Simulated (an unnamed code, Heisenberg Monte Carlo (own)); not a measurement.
# From J_ij to an ordering temperature, by hand: Co3Sn2S2

Given the computed couplings of Co3Sn2S2, work out by hand what they imply, and check the program's own numbers.

Program: the unnamed code. Level of theory: PBE; plane-wave spin-polarised DFT, collinear, PAW, exchange couplings from one run's states; PAW set soft_1. Results are calculated unless marked as measured.

**Measured values to reproduce.**

For Co3Sn2S2, rhombohedral shandite (flux-grown single crystal), “Spin Excitations and Spin Wave Gap in the Ferromagnetic Weyl Semimetal Co3Sn2S2” (2020, arxiv:2006.07339) gives, by magnetization and resistivity: ordering temperature (Curie temperature from magnetization and resistivity) 174 K.

## (1) Set-up

The structure is trigonal, space group R-3m (No. 166). The conventional cell has a = 5.357 Å, b = 5.357 Å, c = 13.127 Å, α = 90.00°, β = 90.00°, γ = 120.00°. Nearest to Co lie 2 S at 2.17 Å. Nearest to Sn lie 6 Co at 2.68 Å and 2 S at 2.85 Å. Nearest to Sn lie 6 Co at 2.68 Å and 6 S at 3.16 Å. Nearest to S lie 3 Co at 2.17 Å and 4 Sn at 2.85 to 3.16 Å. Farther neighbours and most contacts between anions are not listed.

As a file:

```cif
data_structure
_symmetry_space_group_name_H-M 'R-3m:H'
_symmetry_Int_Tables_number 166
_cell_length_a 5.3574
_cell_length_b 5.3574
_cell_length_c 13.1274
_cell_angle_alpha 90.000
_cell_angle_beta 90.000
_cell_angle_gamma 120.000
_cell_volume 326.30
loop_
_atom_site_label
_atom_site_type_symbol
_atom_site_symmetry_multiplicity
_atom_site_Wyckoff_symbol
_atom_site_fract_x
_atom_site_fract_y
_atom_site_fract_z
_atom_site_occupancy
Co1 Co 9 d 0.16667 0.33333 0.83333 1
Sn1 Sn 3 b 0.66667 0.33333 0.83333 1
Sn2 Sn 3 a 0.00000 0.00000 0.00000 1
S1 S 6 c 0.33333 0.66667 0.94967 1
```

## (2) Given

The input, input.yaml:

```yaml
crystal:
  lattice:
    - [2.678695, 1.5465452793, 4.3758]
    - [-2.678695, 1.5465452793, 4.3758]
    - [0.0, -3.0930905587, 4.3758]
  atoms:
    - { symbol: Co, position: [0.0, 0.0, 0.5], spin: 0.3 }
    - { symbol: Co, position: [0.5, 0.0, 0.0], spin: 0.3 }
    - { symbol: Co, position: [0.0, 0.5, 0.0], spin: 0.3 }
    - { symbol: Sn, position: [0.5, 0.5, 0.5] }
    - { symbol: Sn, position: [0.0, 0.0, 0.0] }
    - { symbol: S, position: [0.283, 0.283, 0.283] }
    - { symbol: S, position: [0.717, 0.717, 0.717] }
magnetization:
  spin_polarized: true
kpoints:
  mp_grid: { grid: [8, 8, 8] }
  band_path:
    path:
      - [0.0, 0.0, 0.0]
      - [0.5, 0.5, 0.5]
      - [0.7500574798, 0.2499425202, 0.5]
      - [0.5, -0.2499425201, 0.2499425202]
      - [0.5, 0.0, 0.0]
      - [0.0, 0.0, 0.0]
      - [0.3749712601, -0.3749712601, 0.0]
    npoints: 11
hamiltonian:
  xc: pbe
  pseudopotentials: { kind: paw, paw: { folder: soft_1 } }
scf:
  occupations: { method: fermi_dirac, width: 0.05 }
  lower_state_search: "off"
output:
  write_bands: true
  eigenstates:
    nscf_kmesh: { grid: [8, 8, 8] }
    top_band: c92
    exchange_couplings: { magnetic: [{ species: Co }] }
checkpoint:
  read: ground.run
```

The run is started by

```console
$ dft run input.yaml --threads 8 --pin off --max-ram 15360MiB --backend cpu --events-out ev --progress --plain --runs-dir out
```

Numbers of over 12 decimals in the logs are rounded to 6 here.

Log:

```text
[...]
k-point 0 ↑: bands = [... 42 lower, 13.1298, 13.2222, 13.2222, 13.7996, 14.1149, 14.1149, 14.2730, 14.7928, ... 6 higher]
  k-point 1 ↑: bands = [... 42 lower, 13.1254, 13.2529, 13.2643, 13.8535, 14.1316, 14.1780, 14.6155, 14.8999, ... 6 higher]
  k-point 2 ↑: bands = [... 42 lower, 13.0986, 13.2428, 13.3513, 14.0521, 14.0729, 14.4094, 15.0191, 15.6363, ... 6 higher]
  k-point 64 ↓: bands = [... 42 lower, 13.4126, 13.7385, 13.7385, 14.4498, 14.7995, 14.7995, 15.7652, 16.7396, ... 6 higher]
[key lines of the parts left out:]
SCF converged after 3 iterations
Magnetization: 0.9673 μB (45.9836 up, 45.0164 down)
Free energy (F): -29233.562323 eV
Fermi energy:    14.137319 eV
```

The job ended after 16 min (8 threads of Arm Neoverse V1, shared host; peak memory 3.3 GiB).

This run about the ferromagnetic state, at constrained moments, gave the couplings below. The convention is E = −Σ J_ij e_i·e_j over ordered pairs of unit vectors, so every pair counts twice and J > 0 favours parallel moments. The Co atoms that carry the moments see the same couplings, so one of them stands for all; s is +1 for neighbours whose moment is parallel in this state and −1 for opposed ones.

```tsv
distance (Å)	neighbours z	s	J (meV)
2.68	4	+1	1.39
4.64	4	+1	-0.0293
4.64	4	+1	-0.021
5.36	4	+1	0.699
5.36	2	+1	0.177
5.36	4	+1	0.529
5.36	2	+1	0.386
5.99	8	+1	0.243
7.09	8	+1	0.0723
7.09	8	+1	0.0217
```

Shells beyond 7.09 Å are left out: from this cut on the running sum stays, over the next shells, within 2.5 % of the sum out to 9.7 Å, so closeness to the program's value is partly built in; the exercise shows the formula.

## (3) Mean-field temperature

In mean field each spin sees h = 2 J₀ m along its own direction, with J₀ = Σ z s J (the 2 comes from counting each pair twice). For classical unit spins m = coth x − 1/x with x = h/k_BT, which is x/3 for small x, so order sets in at k_BT = 2 J₀/3.

| distance (Å) | z × s × J | term (meV) | running J₀ (meV) | 2 J₀/3k_B (K) |
| --- | --- | --- | --- | --- |
| 2.68 | 4 × (+1) × (1.39) | 5.56 | 5.56 | 43.0 |
| 4.64 | 4 × (+1) × (-0.0293) | -0.117 | 5.44 | 42.1 |
| 4.64 | 4 × (+1) × (-0.021) | -0.084 | 5.36 | 41.5 |
| 5.36 | 4 × (+1) × (0.699) | 2.80 | 8.15 | 63.1 |
| 5.36 | 2 × (+1) × (0.177) | 0.354 | 8.51 | 65.8 |
| 5.36 | 4 × (+1) × (0.529) | 2.12 | 10.6 | 82.2 |
| 5.36 | 2 × (+1) × (0.386) | 0.772 | 11.4 | 88.2 |
| 5.99 | 8 × (+1) × (0.243) | 1.94 | 13.3 | 103 |
| 7.09 | 8 × (+1) × (0.0723) | 0.578 | 13.9 | 108 |
| 7.09 | 8 × (+1) × (0.0217) | 0.174 | 14.1 | 109 |

With k_B = 0.08617 meV/K: T = 2 × 14.09 / (3 × 0.08617) = 109 K. The program, summing all shells, gives 107 K.

## (4) A check against total energies

The energy of a collinear order is −Σ z s J a spin, with the signs s of that order. Summed by program over every pair out to 9.7 Å, against the free energies of self-consistent runs at a smearing of 0.05 eV (meV a magnetic atom, above «ferro +++»; q in fractions of the reciprocal vectors of the smallest cell):

| typed order | from the couplings | self-consistent | largest moment (μB) |
| --- | --- | --- | --- |
| antiferro q=(1/2,1/2,1/2) +−+−+− | 9.72 | 7.86 | 0.22 |

## (5) Outcome

```yaml
j0_from_the_table: 14.1 meV
mean_field_temperature_by_hand: 109 K
mean_field_temperature_of_the_program: 107 K
```

In words: The table gives J₀ = 14.1 meV and a mean-field temperature of 109 K, 1.9 % from the program's value. Summed by distance, the neighbours at 5.36 Å support the order most, with 6.04 meV. The couplings miss the energies of the other orders by up to 24 %; leaving out the last 1 Å of pairs moves the sums by up to 0.232 meV. Fluctuations lower the estimate: 88.3 K by Tyablikov, 86.0 K by Monte Carlo (own code), smoothed heat-capacity peak and 94.8 K by its susceptibility peak, against 107 K in mean field.

To bear in mind: The temperatures are classical; quantum spins would order higher, so which level comes nearest to experiment can rest on a cancellation. On simple test lattices, Monte Carlo cells of this size put the heat-capacity peak about 5 % under the transition. This exercise is set only for crystals whose listed pairs give the program's mean-field value within 4 %, so that agreement is no test of the method. Temperatures are for classical spins of fixed length. Moments collapsed or turned in other starts, so a Heisenberg model is a rough guide here. The cell is a database entry; whether it is the phase that this substance takes at low temperature was not checked, so the results belong to this structure alone. The program's own search for lower states was off in the run that this rests on. This state has no gap, for one spin at least. Whether the real crystal is a metal was not checked: correlation or a distortion that this level or cell lacks can open a gap in such compounds.

Calculation against experiment:

```
                quantity  measured  mean field, by hand     Tyablikov  Monte Carlo (own code), smoothed heat-capacity peak  its susceptibility peak
ordering temperature (K)       174        109 (-37.3 %)  88 (-49.3 %)                                         86 (-50.6 %)             95 (-45.5 %)
```

Measured values from arxiv:2006.07339 (2020).

Verdict: For the ordering temperature, of the levels listed nearest comes mean field, by hand (-37.3 %, a clear miss) and farthest Monte Carlo (own code), smoothed heat-capacity peak (-50.6 %, a clear miss). No cell relaxation is part of this session.

[Logs and program files are shortened in this print: banners, set-up blocks, solver, clock and traceback lines can be left out without a mark of their own.]

[Logs are printed without paths, hosts, clocks, repeated set-up lines and the standing remarks that a program may print on its own settings, such as how far it seeks lower states.]

[Hosts, paths, dates, database ids (printed as entryN), source tags and the programs' standing remarks are cut or masked in the printed files.]

[Where a cell is said to come from a database of computed structures, the database is the Materials Project.]
